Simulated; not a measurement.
# Sr_i (6-fold void) in SrAl2S4 (Cccm), charge +1

Aim: the structure, spin and electronic states of Sr_i (6-fold void) in SrAl2S4 (Cccm) with charge +1. The model is a cell of 56 host atoms with 1 Sr put in.

Calculated with an electronic-structure code; plane-wave PAW DFT, PBEsol; relaxation and single points of a defect supercell at fixed charge in a uniform background.

### 1. Set-up

The cell holds 57 atoms: 9 Sr, 16 Al and 32 S. Its edges and angles: a = 14.695 Å, b = 11.978 Å, c = 11.937 Å, α = 75.8°, β = 52.2°, γ = 52.0°. It derives from SrAl2S4 (space group Cccm). Nearest the centre at fractional (0.111, 0.111, 0.889): Sr57 at 0.00 Å, S30 at 2.94 Å, S27 at 2.94 Å, Sr3 at 2.97 Å, Sr2 at 2.97 Å, S46 at 3.04 Å, S45 at 3.04 Å, S44 at 3.21 Å. The cell carries charge +1.

Known beforehand: the electronic dielectric constant, (5.15, 4.65, 4.64), and the static one, (9.32, 8.46, 7.92), from a response run on this crystal (DFPT, PBEsol) at that run's own cell.

The cell's shortest repeat is 11.8 Å.

The total moment is held at 1 μB.

### 2. Relaxation, PBEsol

Random displacements of about 0.05 Å break the site symmetry at the start, so that the relaxation can reach a distorted minimum if there is one. Forces are taken at one point at (¼, ¼, ¼). The cell holds 1 electron fewer than the neutral one, with a uniform background that keeps it neutral on the whole. The electron count is odd, so at least one spin is unpaired; this run locks the moment at 1 μB.

File qp1_M1.relax/input.yaml:

```yaml
crystal:
  lattice:
    - [0.0, 10.36681709, 10.41477452]
    - [5.91708563, 0.0, 10.41477452]
    - [5.91708563, 10.36681709, 0.0]
  atoms:
    - { symbol: Sr, position: [0.375, 0.875, 0.125] }
    - { symbol: Sr, position: [0.375, 0.875, 0.625] }
    - { symbol: Sr, position: [0.875, 0.375, 0.125] }
    - { symbol: Sr, position: [0.875, 0.375, 0.625] }
    - { symbol: Sr, position: [0.125, 0.625, 0.375] }
    - { symbol: Sr, position: [0.125, 0.625, 0.875] }
    - { symbol: Sr, position: [0.625, 0.125, 0.375] }
    - { symbol: Sr, position: [0.625, 0.125, 0.875] }
    - { symbol: Al, position: [0.11860939, 0.88139061, 0.11981368] }
    - { symbol: Al, position: [0.11860939, 0.88139061, 0.61981368] }
    - { symbol: Al, position: [0.61860939, 0.38139061, 0.11981368] }
    - { symbol: Al, position: [0.61860939, 0.38139061, 0.61981368] }
    - { symbol: Al, position: [0.38139061, 0.61860939, 0.38018632] }
    - { symbol: Al, position: [0.38139061, 0.61860939, 0.88018632] }
    - { symbol: Al, position: [0.88139061, 0.11860939, 0.38018632] }
    - { symbol: Al, position: [0.88139061, 0.11860939, 0.88018632] }
    - { symbol: Al, position: [0.36981368, 0.13018632, 0.36860939] }
    - { symbol: Al, position: [0.36981368, 0.13018632, 0.86860939] }
    - { symbol: Al, position: [0.86981368, 0.63018632, 0.36860939] }
    - { symbol: Al, position: [0.86981368, 0.63018632, 0.86860939] }
    - { symbol: Al, position: [0.13018632, 0.36981368, 0.13139061] }
    - { symbol: Al, position: [0.13018632, 0.36981368, 0.63139061] }
    - { symbol: Al, position: [0.63018632, 0.86981368, 0.13139061] }
    - { symbol: Al, position: [0.63018632, 0.86981368, 0.63139061] }
    - { symbol: S, position: [0.32363615, 0.67636385, 0.09106717] }
    - { symbol: S, position: [0.32363615, 0.67636385, 0.59106717] }
    - { symbol: S, position: [0.82363615, 0.17636385, 0.09106717] }
    - { symbol: S, position: [0.82363615, 0.17636385, 0.59106717] }
    - { symbol: S, position: [0.17636385, 0.82363615, 0.40893283] }
    - { symbol: S, position: [0.17636385, 0.82363615, 0.90893283] }
    - { symbol: S, position: [0.67636385, 0.32363615, 0.40893283] }
    - { symbol: S, position: [0.67636385, 0.32363615, 0.90893283] }
    - { symbol: S, position: [0.34106717, 0.15893283, 0.07363615] }
    - { symbol: S, position: [0.34106717, 0.15893283, 0.57363615] }
    - { symbol: S, position: [0.84106717, 0.65893283, 0.07363615] }
    - { symbol: S, position: [0.84106717, 0.65893283, 0.57363615] }
    - { symbol: S, position: [0.15893283, 0.34106717, 0.42636385] }
    - { symbol: S, position: [0.15893283, 0.34106717, 0.92636385] }
    - { symbol: S, position: [0.65893283, 0.84106717, 0.42636385] }
    - { symbol: S, position: [0.65893283, 0.84106717, 0.92636385] }
    - { symbol: S, position: [0.41743096, 0.91743096, 0.33256904] }
    - { symbol: S, position: [0.41743096, 0.91743096, 0.83256904] }
    - { symbol: S, position: [0.91743096, 0.41743096, 0.33256904] }
    - { symbol: S, position: [0.91743096, 0.41743096, 0.83256904] }
    - { symbol: S, position: [0.08256904, 0.08256904, 0.16743096] }
    - { symbol: S, position: [0.08256904, 0.08256904, 0.66743096] }
    - { symbol: S, position: [0.58256904, 0.58256904, 0.16743096] }
    - { symbol: S, position: [0.58256904, 0.58256904, 0.66743096] }
    - { symbol: S, position: [0.08256904, 0.58256904, 0.16743096] }
    - { symbol: S, position: [0.08256904, 0.58256904, 0.66743096] }
    - { symbol: S, position: [0.58256904, 0.08256904, 0.16743096] }
    - { symbol: S, position: [0.58256904, 0.08256904, 0.66743096] }
    - { symbol: S, position: [0.41743096, 0.41743096, 0.33256904] }
    - { symbol: S, position: [0.41743096, 0.41743096, 0.83256904] }
    - { symbol: S, position: [0.91743096, 0.91743096, 0.33256904] }
    - { symbol: S, position: [0.91743096, 0.91743096, 0.83256904] }
    - { symbol: Sr, position: [0.110877, 0.110877, 0.889123] }
  host:
    repeats: [1, 1, 1]
    atoms:
      - { symbol: Sr, position: [0.375, 0.875, 0.125] }
      - { symbol: Sr, position: [0.375, 0.875, 0.625] }
      # ... 54 more atoms of the perfect host
total_charge: 1
basis:
  ecutwfc: 420
  xc_grid: 2
hamiltonian:
  xc: pbesol
kpoints:
  mp_grid: { grid: [1, 1, 1], shift: [0.25, 0.25, 0.25] }
magnetization:
  spin_polarized: true
  initial_magnetization: 1
  spin_locking: { lock_magnetization: hard }
scf:
  occupations: { method: fixed }
  max_iter: 60
output:
  forces: true
  charged_corrections:
    epsilon: [5.15, 4.65, 4.64]
    static_epsilon: [9.32, 8.46, 7.92]
    defect_position: [0.110877, 0.110877, 0.889123]
relax:
  f_tol: 0.02
  max_steps: 80
  random_displacement: { amplitude: 0.05, seed: 4940 }
checkpoint:
  write: "../qp1_M1.relax.run"
  compress: false
  write_wavefunctions: true
  write_every: 100000
```

The run is started by

```sh
dft run input.yaml --threads 4 --pin off --max-ram 7536MiB --backend cpu --events-out ev --progress --plain --runs-dir out
```

Numbers of over 12 decimals in the logs are rounded to 6 here.

What it wrote:

```text
[... repeated set-up lines and file paths are left out, and long positions are rounded to six places ...]
Engine: dft, aarch64-unknown-linux-gnu
Pseudopotentials: kind: paw
Pseudopotential: Sr, paw, valence charge 10, recommended cutoff 420 eV (normal), Sr.paw
Pseudopotential: Al, paw, valence charge 3, recommended cutoff 420 eV (normal), Al.paw
Pseudopotential: S, paw, valence charge 6, recommended cutoff 420 eV (normal), S.paw
Functional definition: PBEsol
  exchange = pbesol_x
  correlation = pbesol_c
Crystal: 57 atoms, lattice volume = 1277.713 Å³
Basis set: ecut = 420 eV, 24919 PW (Γ), exchange–correlation on 200×162×160 points (8 copies of the dense FFT grid, shifted against one another)
Bands: 222, of which v1, the nominal top of the filled ones, is band 165 counted from 1 (164 counted from 0)
Symmetry: 1 space group operations
k-points: 1
Non-local potential: Sr, projectors of the file, l = 0: 3, l = 1: 2, l = 2: 2
Non-local potential: Al, projectors of the file, l = 0: 2, l = 1: 2, l = 2: 1
Non-local potential: S, projectors of the file, l = 0: 2, l = 1: 2, l = 2: 2
PAW form: soft (Blöchl's): semilocal exchange-correlation on the pseudo side does not see the compensation charge
PAW frozen core: Sr, regenerated for the run's functional, and the local potential with it (the file was generated under x = pbe(κ = 0.804, μ = 0.219515), c = pbe(β = 0.066725))
PAW frozen core: Al, regenerated for the run's functional, and the local potential with it (the file was generated under x = pbe(κ = 0.804, μ = 0.219515), c = pbe(β = 0.066725))
PAW frozen core: S, regenerated for the run's functional, and the local potential with it (the file was generated under x = pbe(κ = 0.804, μ = 0.219515), c = pbe(β = 0.066725))
PAW one-centre angular grid: Sr, 110 points (default); XC on 64 Gauss nodes
PAW one-centre angular grid: Al, 110 points (default); XC on 64 Gauss nodes
PAW one-centre angular grid: S, 110 points (default); XC on 64 Gauss nodes
Initial density: superposition of atomic densities (chi_scale 0.1, normalization cell, long waves kept (reshape's long-wave potential 0.23 eV rms))
Starting moments: Σ|m| = 1 μB on 57 of 57 sites
Initial wavefunctions: pseudopotential atomic-orbital guess
Functional: x = pbesol(κ = 0.804, μ = 0.123457), c = pbesol(β = 0.046)
SCF iter   1: F=—  HF=-68244.705078 eV  |F-HF|=—  |Δ(HF+E_count)|=         —  Δρ=2.10e-2 (↑2.10e-2 ↓1.96e-2)  dr2=5.80e1  dr2_m=7.90e-2  M=1.000 μB ∫|m|=1.012 μB  β_m=0.30  ethr=3.10e-3  ⟨swp⟩=8.0  Hψ=1966  notcnv=0  defer=110
preconditioner: auto → Resta (q_TF=auto, 2.176 Å⁻¹)  ε∞=4.1  [insulator: Δε(μ)=0.277 eV  Ē_g=9.422 eV  n_scr=192 (ndim 8)  ℏωp=16.7 eV  f_vac=0.000  ε∞_Penn≈4.1]
spin=Collinear: Resta preconditioning applied to the charge; magnetization (m = ρ↑ − ρ↓) channel mixes plain (no charge-response kernel on spin).
SCF iter   2: F=—  HF=-68235.035075 eV  |F-HF|=—  |Δ(HF+E_count)|=    9.67e0  Δρ=1.45e-2 (↑1.45e-2 ↓1.37e-2)  dr2=2.28e1  dr2_m=5.63e-2  M=1.000 μB ∫|m|=1.021 μB  β_m=0.56  ethr=3.10e-3  ⟨swp⟩=5.0  Hψ=807  notcnv=0  defer=108
SCF iter   3: F=—  HF=-68227.641050 eV  |F-HF|=—  |Δ(HF+E_count)|=    7.39e0  Δρ=3.80e-3 (↑3.72e-3 ↓3.80e-3)  dr2=1.34e0  dr2_m=9.60e-4  M=1.000 μB ∫|m|=1.072 μB  β_m=0.66  ethr=3.10e-3  ⟨swp⟩=6.0  Hψ=845  notcnv=0  defer=109
SCF iter   4: F=—  HF=-68227.380645 eV  |F-HF|=—  |Δ(HF+E_count)|=   2.60e-1  Δρ=1.43e-3 (↑1.43e-3 ↓1.31e-3)  dr2=8.91e-2  dr2_m=3.07e-3  M=1.000 μB ∫|m|=1.094 μB  β_m=0.82  ethr=4.06e-4  ⟨swp⟩=5.5  Hψ=1353  notcnv=0  defer=111
SCF iter   5: F=—  HF=-68227.416039 eV  |F-HF|=—  |Δ(HF+E_count)|=   3.54e-2  Δρ=2.53e-4 (↑2.52e-4 ↓2.53e-4)  dr2=8.31e-3  dr2_m=3.05e-5  M=1.000 μB ∫|m|=1.099 μB  β_m=0.91  ethr=2.71e-5  ⟨swp⟩=5.0  Hψ=689  notcnv=0  defer=111
SCF iter   6: F=—  HF=-68227.425980 eV  |F-HF|=—  |Δ(HF+E_count)|=   9.94e-3  Δρ=1.03e-4 (↑9.82e-5 ↓1.03e-4)  dr2=1.32e-3  dr2_m=1.16e-5  M=1.000 μB ∫|m|=1.103 μB  β_m=0.95  ethr=2.53e-6  ⟨swp⟩=4.0  Hψ=647  notcnv=0  defer=111
SCF iter   7: F=—  HF=-68227.428803 eV  |F-HF|=—  |Δ(HF+E_count)|=   2.82e-3  Δρ=3.74e-5 (↑3.74e-5 ↓3.66e-5)  dr2=1.78e-4  dr2_m=6.04e-7  M=1.000 μB ∫|m|=1.104 μB  β_m=0.98  ethr=4.02e-7  ⟨swp⟩=3.5  Hψ=655  notcnv=0  defer=111
SCF iter   8: F=—  HF=-68227.429097 eV  |F-HF|=—  |Δ(HF+E_count)|=   2.93e-4  Δρ=1.51e-5 (↑1.26e-5 ↓1.51e-5)  dr2=2.62e-5  dr2_m=1.89e-7  M=1.000 μB ∫|m|=1.104 μB  β_m=0.99  ethr=5.42e-8  ⟨swp⟩=2.5  Hψ=636  notcnv=0  defer=111
SCF iter   9: F=—  HF=-68227.429122 eV  |F-HF|=—  |Δ(HF+E_count)|=   2.49e-5  Δρ=5.23e-6 (↑5.05e-6 ↓5.23e-6)  dr2=1.66e-6  dr2_m=1.04e-7  M=1.000 μB ∫|m|=1.104 μB  β_m=0.99  ethr=3.04e-9  ⟨swp⟩=5.0  Hψ=1405  notcnv=0
SCF iter  10: F=-68227.429123 eV  HF=-68227.429123 eV  |F-HF|=1.04e-7  |Δ(HF+E_count)|=   1.65e-6  Δρ=2.07e-6 (↑2.07e-6 ↓1.58e-6)  dr2=2.79e-7  dr2_m=7.67e-9  M=1.000 μB ∫|m|=1.104 μB  ethr=5.06e-10  ⟨swp⟩=4.0  Hψ=1103  notcnv=0
SCF 1 converged in 10 iterations: F = -68227.429123 eV  dr2 = 2.79e-7
  greatest PAW one-centre occupation: 0.987 electrons in one spin orbital (limit 2), on the Sr atom at site 56 (counted from 0), in its partial waves of l = 0
relax step   1: F+E_penalty+E_count = -68227.42912306 eV  Δ(F+E_penalty+E_count) = +0.000e0 eV  max|allowed force component| = 2.536e0 eV/Å  Δτ_max = 0.0000 Å  (10 SCF iters, dr2 threshold 1.00e-5 eV, accepted)
[... the SCF cycles and remarks between the steps are left out from here to the last step ...]
relax step   2: F+E_penalty+E_count = -68228.65247750 eV  Δ(F+E_penalty+E_count) = -1.223e0 eV  max|allowed force component| = 1.169e0 eV/Å  Δτ_max = 0.1985 Å  (6 SCF iters, dr2 threshold 1.00e-4 eV, accepted)
relax step   3: F+E_penalty+E_count = -68229.27619570 eV  Δ(F+E_penalty+E_count) = -6.237e-1 eV  max|allowed force component| = 6.889e-1 eV/Å  Δτ_max = 0.2000 Å  (6 SCF iters, dr2 threshold 8.54e-5 eV, accepted)
relax step   4: F+E_penalty+E_count = -68229.38421442 eV  Δ(F+E_penalty+E_count) = -1.080e-1 eV  max|allowed force component| = 3.911e-1 eV/Å  Δτ_max = 0.0895 Å  (5 SCF iters, dr2 threshold 1.00e-4 eV, accepted)
relax step   5: F+E_penalty+E_count = -68229.44432262 eV  Δ(F+E_penalty+E_count) = -6.011e-2 eV  max|allowed force component| = 4.079e-2 eV/Å  Δτ_max = 0.1482 Å  (6 SCF iters, dr2 threshold 4.93e-5 eV, accepted)
relax step   6: F+E_penalty+E_count = -68229.44432608 eV  Δ(F+E_penalty+E_count) = -3.467e-6 eV  max|allowed force component| = 4.152e-2 eV/Å  Δτ_max = 0.0000 Å  (4 SCF iters, accepted)
relax step   7: F+E_penalty+E_count = -68229.37653735 eV  Δ(F+E_penalty+E_count) = +6.779e-2 eV  max|allowed force component| = 2.281e-1 eV/Å  Δτ_max = 0.0542 Å  (8 SCF iters, rejected (line search))
relax step   8: F+E_penalty+E_count = -68229.44659276 eV  Δ(F+E_penalty+E_count) = -2.267e-3 eV  max|allowed force component| = 6.656e-2 eV/Å  Δτ_max = 0.0271 Å  (7 SCF iters, accepted)
relax step   9: F+E_penalty+E_count = -68229.44730727 eV  Δ(F+E_penalty+E_count) = -7.145e-4 eV  max|allowed force component| = 2.781e-2 eV/Å  Δτ_max = 0.0145 Å  (5 SCF iters, dr2 threshold 4.43e-6 eV, accepted)
SCF iter   1: F=—  HF=-68229.446417 eV  |F-HF|=—  |Δ(HF+E_count)|=         —  Δρ=7.34e-5 (↑7.34e-5 ↓6.45e-5)  dr2=3.91e-4  dr2_m=5.42e-6  M=1.000 μB ∫|m|=1.088 μB  β_m=0.30  ethr=3.26e-6  ⟨swp⟩=5.5  Hψ=755  notcnv=0  defer=111
SCF iter   2: F=—  HF=-68229.446360 eV  |F-HF|=—  |Δ(HF+E_count)|=   5.69e-5  Δρ=5.07e-5 (↑5.07e-5 ↓4.53e-5)  dr2=1.69e-4  dr2_m=2.28e-6  M=1.000 μB ∫|m|=1.088 μB  β_m=0.60  ethr=1.19e-7  ⟨swp⟩=2.0  Hψ=684  notcnv=0  defer=111
SCF iter   3: F=—  HF=-68229.446317 eV  |F-HF|=—  |Δ(HF+E_count)|=   4.29e-5  Δρ=9.49e-6 (↑9.49e-6 ↓9.05e-6)  dr2=3.72e-6  dr2_m=2.99e-8  M=1.000 μB ∫|m|=1.088 μB  β_m=0.70  ethr=5.15e-8  ⟨swp⟩=2.5  Hψ=635  notcnv=0  defer=104
SCF iter   4: F=—  HF=-68229.447431 eV  |F-HF|=—  |Δ(HF+E_count)|=   1.11e-3  Δρ=2.39e-6 (↑2.13e-6 ↓2.39e-6)  dr2=2.91e-7  dr2_m=5.31e-9  M=1.000 μB ∫|m|=1.088 μB  β_m=0.77  ethr=1.13e-9  ⟨swp⟩=2.0  Hψ=595  notcnv=0  defer=103
iter 5 did not close the SCF: its close was put off for a magnetic moment that had not settled (scf_convergence_deferred on its scf_iter line)
SCF iter   5: F=-68229.447431 eV  HF=-68229.447431 eV  |F-HF|=4.44e-9  |Δ(HF+E_count)|=   6.36e-8  Δρ=6.64e-7 (↑6.64e-7 ↓5.98e-7)  dr2=2.52e-8  dr2_m=6.11e-10  M=1.000 μB ∫|m|=1.088 μB  β_m=0.89  ethr=3.04e-11  ⟨swp⟩=4.5  Hψ=1381  notcnv=0
SCF iter   6: F=-68229.447431 eV  HF=-68229.447431 eV  |F-HF|=1.60e-10  |Δ(HF+E_count)|=   1.02e-8  Δρ=1.67e-7 (↑1.65e-7 ↓1.67e-7)  dr2=2.79e-9  dr2_m=1.48e-11  M=1.000 μB ∫|m|=1.088 μB  ethr=7.66e-12  ⟨swp⟩=1.5  Hψ=1106  notcnv=0
SCF 10 converged in 6 iterations: F = -68229.447431 eV  dr2 = 2.79e-9
relax step  10: F+E_penalty+E_count = -68229.44743083 eV  Δ(F+E_penalty+E_count) = -1.236e-4 eV  max|allowed force component| = 6.239e-3 eV/Å  Δτ_max = 0.0058 Å  (6 SCF iters, accepted)
NSCF: frozen V_eff on 1 k-points
the band table was solved once a step of the walk had ended and its energy, with any forces and stress, was formed, with the checks that follow a solve (2440 applications of the Hamiltonian). They found nothing against the state; [...]
SCF converged after 6 iterations
Stability checked in part: among states of this total moment the steps that led to this state did not find it unstable. No probe was made; neither looks for a lower state of another moment (fixed_total_moment; see scf.lower_state_search)
Magnetization: 1.0000 μB (165.0000 up, 164.0000 down)
Absolute magnetization: 1.0878 μB (∫|ρ↑−ρ↓|, with the PAW one-centre terms)
Spin contamination: 0.0021 ħ² per cell (⟨S²⟩ above its minimum at these occupations)
Per-site moments (μB) at R_I (Å): [(0.00198472, 1.256467), (0.063098, 1.218522), (0.063520, 1.220073), [... 54 left out ...]
Free energy (F): -68229.447431 eV
Harris-Foulkes:  -68229.447431 eV  (|F-HF|=1.60e-10)
Internal energy: -68229.447431 eV  (E = F + TS)
E sigma→0 (E₀):  -68229.447431 eV
Fermi energy:    8.014965 (↑ 8.014965, ↓ 4.614207) eV
--- Per-component energies (eV) ---
  E_band       = -997.344532
  E_kinetic    = 6023.558277
  E_local      = -10729.945314  (includes V_loc(G=0)·N_el)
  E_nonlocal   = 2903.608834
  E_hartree    = 3068.201256
  E_xc         = -5267.648381
  E_vxc        = -4737.729406  (∫ρ·V_xc dr)
  E_paw        = -49771.458296  (= ΣΔE_a)
  E_vpaw       = -593.239115  (= ΣTr[D̂ρ^β])
  E_aug_tail   = -0.000000  (compensation charges beyond the density's cutoff)
  E_ewald      = -14459.261535
  E_core_change = 3.497729  (= ΣΔE_core)
  E_smearing   = -0.000000  (= −TS)
  E_closure    = 0.000000  (closes the sum)
  E_deformation_potential = 12.709573  (in the stress; not in F)
  Σ components = -68229.447431   (vs F -68229.447431, Δ=0.00e0)
--- Forces (eV/Å), atoms counted from 1 ---
  atom   1  Sr     0.00121873     0.00069525    -0.00166236
  atom   2  Sr     0.00118414    -0.00144754    -0.00006110
  atom   3  Sr     0.00024502    -0.00083926    -0.00289501
  [... 12 atoms left out ...]
  atom  16  Al     0.00358242    -0.00081466    -0.00132234
  [... 10 atoms left out ...]
  atom  27  S      0.00073403     0.00079088     0.00107320
  [... 2 atoms left out ...]
  atom  30  S     -0.00037574     0.00145833     0.00001030
  [... 11 atoms left out ...]
  atom  42  S     -0.00196898     0.00093163     0.00115056
  [... 1 atom left out ...]
  atom  44  S     -0.00246935     0.00082343    -0.00039629
  atom  45  S     -0.00392880    -0.00133205     0.00037919
  atom  46  S     -0.00623891    -0.00026309    -0.00104923
  [... 10 atoms left out ...]
  atom  57  Sr     0.00103871     0.00279319     0.00259500
  max |Σ_I F_I| component: 1.83e-5 eV/Å
--- Charged-cell corrections in eV (Makov–Payne, q = +1.000 e, ε = [9.320, 8.460, 7.920]) ---
  F (periodic)     = -68229.447431  (uncorrected; the corrections below are reported, never added to it)
  E_corr1          = +0.223219  (monopole, q²α_M/2ε̄L, of the cell on which ε is isotropic)
  F Makov-Payne    = -68229.224212  (F + E_corr1; no measured alignment; for a localised charge, not one spread in a band: unchecked)
  no potential alignment in this run, which stands beside a crystal: run the host's input off dft write-host-input, and read the two finished runs by dft place-levels (neither reads a slab, a wire or a sheet, whose cell leaves a vacuum)
--- Band table (eV) ---
  k-point 0 ↑: bands = ["-28.7373", "-28.7343", "-28.6724", "-28.6644", [... 214 left out ...] "10.9494", "11.0071", "11.0533", "11.0642"]
  k-point 0 ↓: bands = ["-28.7368", "-28.7332", "-28.6713", "-28.6632", [... 214 left out ...] "10.9888", "11.0266", "11.0799", "11.0934"]
--- Relaxed structure (10 steps of the walk, 9 accepted, 0 SCFs on fresh bases) ---
  F+E_penalty+E_count = -68229.44743083 eV   max|allowed force component| = 6.239e-3 eV/Å
  atoms:
    - { symbol: Sr, position: [0.372977, 0.877199, 0.122765] }
    - { symbol: Sr, position: [0.425180, 0.825695, 0.575658] }
    - { symbol: Sr, position: [0.826013, 0.424033, 0.173793] }
    [... 12 atoms left out ...]
    - { symbol: Al, position: [0.877150, 0.118460, 0.881961] }
    [... 10 atoms left out ...]
    - { symbol: S, position: [0.825983, 0.182300, 0.087523] }
    [... 2 atoms left out ...]
    - { symbol: S, position: [0.182758, 0.825946, 0.904814] }
    [... 11 atoms left out ...]
    - { symbol: S, position: [0.416420, 0.921584, 0.827497] }
    [... 1 atom left out ...]
    - { symbol: S, position: [0.921839, 0.415719, 0.835169] }
    - { symbol: S, position: [0.078325, 0.084018, 0.165377] }
    - { symbol: S, position: [0.084880, 0.077874, 0.672090] }
    [... 10 atoms left out ...]
    - { symbol: Sr, position: [0.125523, 0.124388, 0.875294] }
```

Run time: 3.8 min. Hardware: 4 threads of Arm Neoverse V1, shared host; peak memory 3.2 GiB.

Step by step:

```
step  energy less that of the first step (eV)  largest force component (eV/Å)
   1                                   0.0000                          2.5358
   2                                  -1.2234                          1.1687
   3                                  -1.8471                          0.6888
   4                                  -1.9551                          0.3911
   5                                  -2.0152                          0.0408
   6                                  -2.0152                          0.0415
   7                                  -1.9474                          0.2281
   8                                  -2.0175                          0.0666
   9                                  -2.0182                          0.0278
  10                                  -2.0183                          0.0062
```

Relaxation step 7 was tried and not accepted.

The atoms that moved most (Å, from the sites as typed, ahead of the random displacement, the mean shift of all atoms taken out):

```
atom      dx      dy      dz  length
 Sr2  -0.582   0.003   0.001   0.582
 Sr3   0.580  -0.008  -0.008   0.581
Sr57   0.000   0.003   0.285   0.285
 S31   0.061   0.010  -0.090   0.109
 S26  -0.056  -0.010  -0.087   0.104
 S47   0.037  -0.091  -0.011   0.099
 S39  -0.052   0.014   0.082   0.098
 S34  -0.018  -0.015  -0.093   0.096
```

The largest force component ends at 0.0062 eV/Å, within the tolerance of 0.02 eV/Å. The energy fell by 2.02 eV, counted from the randomly displaced start.

Neighbours of Sr57 at the end:

```
atom  distance (Å)
 S45         3.059
 S42         3.065
 S46         3.066
 S44         3.071
 S30         3.107
 S38         3.113
 S27         3.116
 S34         3.118
```

(Part 1 of 2 ends here.)

[Logs are printed without paths, hosts, clocks, repeated set-up lines and the standing remarks that a program may print on its own settings, such as how far it seeks lower states.]

[Hosts, paths, dates, database ids (printed as entryN), source tags and the programs' standing remarks are cut or masked in the printed files.]

[A defect's name tells the site on which it was built; relaxed atoms can leave that site.]

[For some hosts the program warned that the k-mesh of the response run may be too coarse for force constants and the static dielectric constant; such warnings are not shown here.]
